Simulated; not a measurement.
# NiS2 (Vaesite): which magnetic order is lowest

Does NiS2 (Vaesite) prefer parallel or opposed moments?

Program: an electronic-structure code. Level of theory: PBE with U = 6 eV on Ni d; plane-wave spin-polarised DFT, collinear, default PAW files, self-consistent single point. Results are calculated unless marked as measured.

Report form: the programs' logs are mostly left out.

In doubt: warnings of the run leave room for a lower electronic state (step 2), so energies may not be the lowest and differences between runs may mislead.

### Step 1. The structure

It takes space group Pa-3 (No. 205, cubic). Conventional cell: a = 5.687 Å, b = 5.687 Å, c = 5.687 Å, α = 90.00°, β = 90.00°, γ = 90.00°. Ni has 6 S at 2.40 Å nearest. Nearest to S lie 1 S at 2.06 Å and 3 Ni at 2.40 Å. Farther neighbours and most contacts between anions are not listed.

As a file:

```cif
data_structure
_symmetry_space_group_name_H-M 'Pa-3'
_symmetry_Int_Tables_number 205
_cell_length_a 5.6873
_cell_length_b 5.6873
_cell_length_c 5.6873
_cell_angle_alpha 90.000
_cell_angle_beta 90.000
_cell_angle_gamma 90.000
_cell_volume 183.96
loop_
_atom_site_label
_atom_site_type_symbol
_atom_site_symmetry_multiplicity
_atom_site_Wyckoff_symbol
_atom_site_fract_x
_atom_site_fract_y
_atom_site_fract_z
_atom_site_occupancy
Ni1 Ni 4 a 0.00000 0.00000 0.00000 1
S1 S 8 c 0.39550 0.39550 0.39550 1
```

### Step 2. Order 1, typed as ferro ++++

The density is converged from the given moments; the state reached depends on that start.

All moments start parallel, the simplest order.

Contents of input.yaml:

```yaml
crystal:
  lattice:
    - [5.6873, 0.0, 0.0]
    - [0.0, 5.6873, 0.0]
    - [0.0, 0.0, 5.6873]
  atoms:
    - { symbol: Ni, position: [0.0, 0.0, 0.0], spin: 2.0 }
    - { symbol: Ni, position: [0.5, 0.0, 0.5], spin: 2.0 }
    - { symbol: Ni, position: [0.5, 0.5, 0.0], spin: 2.0 }
    - { symbol: Ni, position: [0.0, 0.5, 0.5], spin: 2.0 }
    - { symbol: S, position: [0.3955, 0.3955, 0.3955] }
    - { symbol: S, position: [0.1045, 0.6045, 0.8955] }
    - { symbol: S, position: [0.8955, 0.1045, 0.6045] }
    - { symbol: S, position: [0.6045, 0.8955, 0.1045] }
    - { symbol: S, position: [0.6045, 0.6045, 0.6045] }
    - { symbol: S, position: [0.8955, 0.3955, 0.1045] }
    - { symbol: S, position: [0.1045, 0.8955, 0.3955] }
    - { symbol: S, position: [0.3955, 0.1045, 0.8955] }
magnetization:
  spin_polarized: true
kpoints:
  mp_grid: { grid: [4, 4, 4] }
hamiltonian:
  xc: pbe
  hubbard: { sites: [{ species: Ni, l: d, u_eff: 6.0 }] }
scf:
  occupations: { method: fermi_dirac, width: 0.1 }
checkpoint:
  write: ground.run
  compress: false
  write_wavefunctions: false
  write_every: 100000
```

Started as:

```sh
dft run input.yaml --threads 4 --pin off --max-ram 15360MiB --backend cpu --events-out ev --progress --plain --runs-dir out
```

Elapsed: 16 s, on 4 threads of Arm Neoverse V1, shared host; peak memory 0.79 GiB; 59 s of CPU time.

Site moment by atom:

| atom | site moment (μB) |
| --- | --- |
| Ni1 | 1.51 |
| Ni2 | 1.51 |
| Ni3 | 1.51 |
| Ni4 | 1.51 |
| S5 | 0.13 |
| S6 | 0.13 |
| S7 | 0.13 |
| S8 | 0.13 |
| S9 | 0.13 |
| S10 | 0.13 |
| S11 | 0.13 |
| S12 | 0.13 |

The run ends ferromagnetic, with moments up to 1.51 μB.

### Step 3. Order 2, typed as antiferro ++−−

Now an order with opposed moments, at the same cutoff and smearing.

The shells start from the occupation matrices of the lowest run so far, in the hope that the orders share one orbital state.

Contents of input.yaml:

```yaml
crystal:
  lattice:
    - [5.6873, 0.0, 0.0]
    - [0.0, 5.6873, 0.0]
    - [0.0, 0.0, 5.6873]
  atoms:
    - { symbol: Ni, position: [0.0, 0.0, 0.0], spin: 2.0 }
    - { symbol: Ni, position: [0.5, 0.0, 0.5], spin: 2.0 }
    - { symbol: Ni, position: [0.5, 0.5, 0.0], spin: -2.0 }
    - { symbol: Ni, position: [0.0, 0.5, 0.5], spin: -2.0 }
    - { symbol: S, position: [0.3955, 0.3955, 0.3955] }
    - { symbol: S, position: [0.1045, 0.6045, 0.8955] }
    - { symbol: S, position: [0.8955, 0.1045, 0.6045] }
    - { symbol: S, position: [0.6045, 0.8955, 0.1045] }
    - { symbol: S, position: [0.6045, 0.6045, 0.6045] }
    - { symbol: S, position: [0.8955, 0.3955, 0.1045] }
    - { symbol: S, position: [0.1045, 0.8955, 0.3955] }
    - { symbol: S, position: [0.3955, 0.1045, 0.8955] }
magnetization:
  spin_polarized: true
kpoints:
  mp_grid: { grid: [4, 4, 4] }
hamiltonian:
  xc: pbe
  hubbard:
    occupation_matrices:
      a0_more:
        matrix:
          - [0.993, -0.0006, 0.0011, 0.0, 0.0004]
          - [-0.0006, 0.9926, 0.0011, 0.0009, -0.0011]
          - [0.0011, 0.0011, 0.9926, 0.0001, -0.0011]
          - [0.0, 0.0009, 0.0001, 0.993, 0.001]
          - [0.0004, -0.0011, -0.0011, 0.001, 0.9926]
      a0_less:
        matrix:
          - [0.5023, 0.2543, -0.2056, 0.0, 0.0487]
          - [0.2543, 0.8336, 0.0766, -0.0906, -0.0766]
          - [-0.2056, 0.0766, 0.8336, -0.1749, -0.0766]
          - [0.0, -0.0906, -0.1749, 0.5023, -0.2655]
          - [0.0487, -0.0766, -0.0766, -0.2655, 0.8336]
      a1_more:
        matrix:
          - [0.993, 0.0006, -0.0011, 0.0, 0.0004]
          - [0.0006, 0.9926, 0.0011, -0.0009, 0.0011]
          - [-0.0011, 0.0011, 0.9926, -0.0001, 0.0011]
          - [0.0, -0.0009, -0.0001, 0.993, 0.001]
          - [0.0004, 0.0011, 0.0011, 0.001, 0.9926]
      a1_less:
        matrix:
          - [0.5023, -0.2543, 0.2056, 0.0, 0.0487]
          - [-0.2543, 0.8336, 0.0766, 0.0906, 0.0766]
          - [0.2056, 0.0766, 0.8336, 0.1749, 0.0766]
          - [0.0, 0.0906, 0.1749, 0.5023, -0.2655]
          - [0.0487, 0.0766, 0.0766, -0.2655, 0.8336]
      a2_more:
        matrix:
          - [0.993, 0.0006, 0.0011, 0.0, -0.0004]
          - [0.0006, 0.9926, -0.0011, -0.0009, -0.0011]
          - [0.0011, -0.0011, 0.9926, 0.0001, 0.0011]
          - [0.0, -0.0009, 0.0001, 0.993, -0.001]
          - [-0.0004, -0.0011, 0.0011, -0.001, 0.9926]
      a2_less:
        matrix:
          - [0.5023, -0.2543, -0.2056, 0.0, -0.0487]
          - [-0.2543, 0.8336, -0.0766, 0.0906, -0.0766]
          - [-0.2056, -0.0766, 0.8336, -0.1749, 0.0766]
          - [0.0, 0.0906, -0.1749, 0.5023, 0.2655]
          - [-0.0487, -0.0766, 0.0766, 0.2655, 0.8336]
      a3_more:
        matrix:
          - [0.993, -0.0006, -0.0011, 0.0, -0.0004]
          - [-0.0006, 0.9926, -0.0011, 0.0009, 0.0011]
          - [-0.0011, -0.0011, 0.9926, -0.0001, -0.0011]
          - [0.0, 0.0009, -0.0001, 0.993, -0.001]
          - [-0.0004, 0.0011, -0.0011, -0.001, 0.9926]
      a3_less:
        matrix:
          - [0.5023, 0.2543, 0.2056, 0.0, -0.0487]
          - [0.2543, 0.8336, -0.0766, -0.0906, 0.0766]
          - [0.2056, -0.0766, 0.8336, 0.1749, -0.0766]
          - [0.0, -0.0906, 0.1749, 0.5023, 0.2655]
          - [-0.0487, 0.0766, -0.0766, 0.2655, 0.8336]
    sites:
      - { site: 0, l: d, u_eff: 6.0, starting_ns: [{ spin: up, occupation_matrix: a0_more }, { spin: down, occupation_matrix: a0_less }] }
      - { site: 1, l: d, u_eff: 6.0, starting_ns: [{ spin: up, occupation_matrix: a1_more }, { spin: down, occupation_matrix: a1_less }] }
      - { site: 2, l: d, u_eff: 6.0, starting_ns: [{ spin: up, occupation_matrix: a2_less }, { spin: down, occupation_matrix: a2_more }] }
      - { site: 3, l: d, u_eff: 6.0, starting_ns: [{ spin: up, occupation_matrix: a3_less }, { spin: down, occupation_matrix: a3_more }] }
scf:
  occupations: { method: fermi_dirac, width: 0.1 }
  lower_state_search: "off"
checkpoint:
  write: ground.run
  compress: false
  write_wavefunctions: false
  write_every: 100000
output:
  write_density: true
  write_potential: true
  elf: true
  volumetric_format: npy
```

Run time: 29 s. Hardware: 4 threads; peak memory 1.1 GiB; 1.9 min of CPU time.

Site moment by atom:

| atom | site moment (μB) |
| --- | --- |
| Ni1 | 1.45 |
| Ni2 | 1.45 |
| Ni3 | -1.45 |
| Ni4 | -1.45 |
| S5 | -0.04 |
| S6 | -0.04 |
| S7 | 0.04 |
| S8 | 0.04 |
| S9 | -0.04 |
| S10 | -0.04 |
| S11 | 0.04 |
| S12 | 0.04 |

The run ends antiferromagnetic, with moments up to 1.45 μB, 19.0 meV an atom below the first run in free energy.

Spin density in the ac plane at fractional y = 0.000, with atoms of Ni within 0.2 Å of it.

Ten even steps from '0' (0.0 e/Å³) to '9' (4.4 e/Å³), each cell a mean:
```
5200000000000003
1000000000000001
0000000000000000
0000000000000000
0000000000000000
0000000000000000
0000000220000000
0000001593000000
0000001361000000
0000000010000000
0000000000000000
0000000000000000
0000000000000000
0000000000000000
3000000000000001
9200000000000016
```
Columns run along a (5.7 Å), rows up along c (5.7 Å). Atoms in or near the plane, at fractional coordinates: Ni at (0.00, 0.00), Ni at (0.50, 0.50).

Valence density in the ac plane at fractional y = 0.000, with atoms of Ni within 0.2 Å of it. It is the smooth field of the valence electrons, not physical close to the nuclei.

Ten steps, logarithmic in the rise over the least value, from '_' (0 e/Å³) to '@' (46 e/Å³), each cell a mean:
```
%%**::....::::::::....____..==##
==--......::::::....________..--
..______..::::::..____________..
__________........__________....
..__________....________....::..
..__________..::::..____..::::::
::..________--**##++......::::::
::::....__..==%%@@##::......::::
::::::......==##%%**::____......
::::::::..__..====--..________..
..::::....____......____________
........________......__________
....____________..::::..________
::..__________..::::::::..__..::
##++..______....::::::::....--**
@@##::__......::::::::......==%%
```
Columns run along a (5.7 Å), rows up along c (5.7 Å). Atoms in or near the plane, at fractional coordinates: Ni at (0.00, 0.00), Ni at (0.50, 0.50).

ELF in the ac plane at fractional y = 0.000, with atoms of Ni within 0.2 Å of it. It is the smooth field of the valence electrons, not physical close to the nuclei.

Ten even steps from '_' (0.06) to '@' (0.88), each cell a mean:
```
++--..--@@@@##%%%%##**++--..::==
::::..++@@@@######++::..........
......==%%@@@@@@##==____..::::..
==::__::**@@@@@@**::____==##%%##
##--____::++++==::..__--%%@@@@@@
##==..____....__......++@@@@%%%%
%%**==--::..::--==--__==@@@@##%%
@@%%####++..::++##==..--%%%%%%%%
%%%%%%@@##....==++--....==****%%
%%##%%@@%%::..::::..........--**
%%@@@@@@##::........::..____..**
%%@@@@%%==____--**%%%%**::__..==
--==++--..__..++%%@@@@@@**::__..
........____::**%%%%%%@@%%::....
--::....::==++##%%##%%@@%%::..--
##==..::**####%%@@%%%%@@**..::++
```
Columns run along a (5.7 Å), rows up along c (5.7 Å). Atoms in or near the plane, at fractional coordinates: Ni at (0.00, 0.00), Ni at (0.50, 0.50).

### Step 4. Order 3, typed as antiferro q=(1/2,1/2,1/2) +−+−+−+−

Wavevectors q are in fractions of the reciprocal vectors of the first cell as typed.

The shells start from the occupation matrices of the lowest run so far, in the hope that the orders share one orbital state.

This order needs a doubled cell of 24 atoms.

Contents of input.yaml:

```yaml
crystal:
  lattice:
    - [11.3746, 0.0, 0.0]
    - [5.6873, 5.6873, 0.0]
    - [5.6873, 0.0, 5.6873]
  atoms:
    - { symbol: Ni, position: [0.0, 0.0, 0.0], spin: 2.0 }
    - { symbol: Ni, position: [0.5, 0.0, 0.0], spin: -2.0 }
    - { symbol: Ni, position: [0.0, 0.0, 0.5], spin: 2.0 }
    - { symbol: Ni, position: [0.5, 0.0, 0.5], spin: -2.0 }
    - { symbol: Ni, position: [0.0, 0.5, 0.0], spin: 2.0 }
    - { symbol: Ni, position: [0.5, 0.5, 0.0], spin: -2.0 }
    - { symbol: Ni, position: [0.5, 0.5, 0.5], spin: 2.0 }
    - { symbol: Ni, position: [0.0, 0.5, 0.5], spin: -2.0 }
    - { symbol: S, position: [0.80225, 0.3955, 0.3955] }
    - { symbol: S, position: [0.30225, 0.3955, 0.3955] }
    - { symbol: S, position: [0.30225, 0.6045, 0.8955] }
    - { symbol: S, position: [0.80225, 0.6045, 0.8955] }
    - { symbol: S, position: [0.09325, 0.1045, 0.6045] }
    - { symbol: S, position: [0.59325, 0.1045, 0.6045] }
    - { symbol: S, position: [0.80225, 0.8955, 0.1045] }
    - { symbol: S, position: [0.30225, 0.8955, 0.1045] }
    - { symbol: S, position: [0.69775, 0.6045, 0.6045] }
    - { symbol: S, position: [0.19775, 0.6045, 0.6045] }
    - { symbol: S, position: [0.19775, 0.3955, 0.1045] }
    - { symbol: S, position: [0.69775, 0.3955, 0.1045] }
    - { symbol: S, position: [0.40675, 0.8955, 0.3955] }
    - { symbol: S, position: [0.90675, 0.8955, 0.3955] }
    - { symbol: S, position: [0.69775, 0.1045, 0.8955] }
    - { symbol: S, position: [0.19775, 0.1045, 0.8955] }
magnetization:
  spin_polarized: true
kpoints:
  mp_grid: { grid: [2, 4, 4] }
hamiltonian:
  xc: pbe
  hubbard:
    occupation_matrices:
      a0_more:
        matrix:
          - [0.9914, -0.0003, 0.0017, -0.0009, -0.0002]
          - [-0.0003, 0.9911, 0.0005, 0.0004, -0.0006]
          - [0.0017, 0.0005, 0.9909, -0.0001, -0.0004]
          - [-0.0009, 0.0004, -0.0001, 0.9909, 0.0015]
          - [-0.0002, -0.0006, -0.0004, 0.0015, 0.991]
      a0_less:
        matrix:
          - [0.4981, 0.2569, -0.1833, -0.0063, 0.0393]
          - [0.2569, 0.8251, 0.063, -0.1038, -0.0746]
          - [-0.1833, 0.063, 0.8657, -0.1624, -0.0656]
          - [-0.0063, -0.1038, -0.1624, 0.49, -0.2414]
          - [0.0393, -0.0746, -0.0656, -0.2414, 0.8653]
      a1_more:
        matrix:
          - [0.9914, 0.0003, -0.0017, -0.0009, -0.0002]
          - [0.0003, 0.9911, 0.0005, -0.0004, 0.0006]
          - [-0.0017, 0.0005, 0.9909, 0.0001, 0.0004]
          - [-0.0009, -0.0004, 0.0001, 0.9909, 0.0015]
          - [-0.0002, 0.0006, 0.0004, 0.0015, 0.991]
      a1_less:
        matrix:
          - [0.4981, -0.2569, 0.1833, -0.0063, 0.0393]
          - [-0.2569, 0.8251, 0.063, 0.1038, 0.0746]
          - [0.1833, 0.063, 0.8657, 0.1624, 0.0656]
          - [-0.0063, 0.1038, 0.1624, 0.49, -0.2414]
          - [0.0393, 0.0746, 0.0656, -0.2414, 0.8653]
      a2_more:
        matrix:
          - [0.9914, 0.0003, 0.0017, -0.0009, 0.0002]
          - [0.0003, 0.9911, -0.0005, -0.0004, -0.0006]
          - [0.0017, -0.0005, 0.9909, -0.0001, 0.0004]
          - [-0.0009, -0.0004, -0.0001, 0.9909, -0.0015]
          - [0.0002, -0.0006, 0.0004, -0.0015, 0.991]
      a2_less:
        matrix:
          - [0.4981, -0.2569, -0.1833, -0.0063, -0.0393]
          - [-0.2569, 0.8251, -0.063, 0.1038, -0.0746]
          - [-0.1833, -0.063, 0.8658, -0.1624, 0.0656]
          - [-0.0063, 0.1038, -0.1624, 0.49, 0.2414]
          - [-0.0393, -0.0746, 0.0656, 0.2414, 0.8653]
      a3_more:
        matrix:
          - [0.9914, -0.0003, -0.0017, -0.0009, 0.0002]
          - [-0.0003, 0.9911, -0.0005, 0.0004, 0.0006]
          - [-0.0017, -0.0005, 0.9909, 0.0001, -0.0004]
          - [-0.0009, 0.0004, 0.0001, 0.9909, -0.0015]
          - [0.0002, 0.0006, -0.0004, -0.0015, 0.991]
      a3_less:
        matrix:
          - [0.4981, 0.2569, 0.1833, -0.0063, -0.0393]
          - [0.2569, 0.8251, -0.063, -0.1038, 0.0746]
          - [0.1833, -0.063, 0.8658, 0.1624, -0.0656]
          - [-0.0063, -0.1038, 0.1624, 0.49, 0.2414]
          - [-0.0393, 0.0746, -0.0656, 0.2414, 0.8653]
    sites:
      - { site: 0, l: d, u_eff: 6.0, starting_ns: [{ spin: up, occupation_matrix: a0_more }, { spin: down, occupation_matrix: a0_less }] }
      - { site: 1, l: d, u_eff: 6.0, starting_ns: [{ spin: up, occupation_matrix: a0_less }, { spin: down, occupation_matrix: a0_more }] }
      - { site: 2, l: d, u_eff: 6.0, starting_ns: [{ spin: up, occupation_matrix: a1_more }, { spin: down, occupation_matrix: a1_less }] }
      - { site: 3, l: d, u_eff: 6.0, starting_ns: [{ spin: up, occupation_matrix: a1_less }, { spin: down, occupation_matrix: a1_more }] }
      - { site: 4, l: d, u_eff: 6.0, starting_ns: [{ spin: up, occupation_matrix: a2_more }, { spin: down, occupation_matrix: a2_less }] }
      - { site: 5, l: d, u_eff: 6.0, starting_ns: [{ spin: up, occupation_matrix: a2_less }, { spin: down, occupation_matrix: a2_more }] }
      - { site: 6, l: d, u_eff: 6.0, starting_ns: [{ spin: up, occupation_matrix: a3_more }, { spin: down, occupation_matrix: a3_less }] }
      - { site: 7, l: d, u_eff: 6.0, starting_ns: [{ spin: up, occupation_matrix: a3_less }, { spin: down, occupation_matrix: a3_more }] }
scf:
  occupations: { method: fermi_dirac, width: 0.1 }
  lower_state_search: "off"
checkpoint:
  write: ground.run
  compress: false
  write_wavefunctions: false
  write_every: 100000
```

Wall time 40 s (4 threads); peak memory 2.6 GiB; 2.6 min of CPU time.

Site moment by atom:

| atom | site moment (μB) |
| --- | --- |
| Ni1 | 1.44 |
| Ni2 | -1.44 |
| Ni3 | 1.44 |
| Ni4 | -1.44 |
| Ni5 | 1.44 |
| Ni6 | -1.44 |
| Ni7 | 1.44 |
| Ni8 | -1.44 |
| S9 | 0.11 |
| S10 | -0.11 |
| S11 | 0.04 |
| S12 | -0.04 |
| S13 | 0.04 |
| S14 | -0.04 |
| S15 | 0.04 |
| S16 | -0.04 |
| S17 | -0.11 |
| S18 | 0.11 |
| S19 | -0.04 |
| S20 | 0.04 |
| S21 | -0.04 |
| S22 | 0.04 |
| S23 | -0.04 |
| S24 | 0.04 |

The run ends antiferromagnetic, with moments up to 1.44 μB, 20.3 meV an atom below the first run in free energy.

[end of part 1 of 2]

[Logs and program files are shortened in this print: banners, set-up blocks, solver, clock and traceback lines can be left out without a mark of their own.]

[Logs are printed without paths, hosts, clocks, repeated set-up lines and the standing remarks that a program may print on its own settings, such as how far it seeks lower states.]

[Hosts, paths, dates, database ids (printed as entryN), source tags and the programs' standing remarks are cut or masked in the printed files.]

[Where a cell is said to come from a database of computed structures, the database is the Materials Project.]
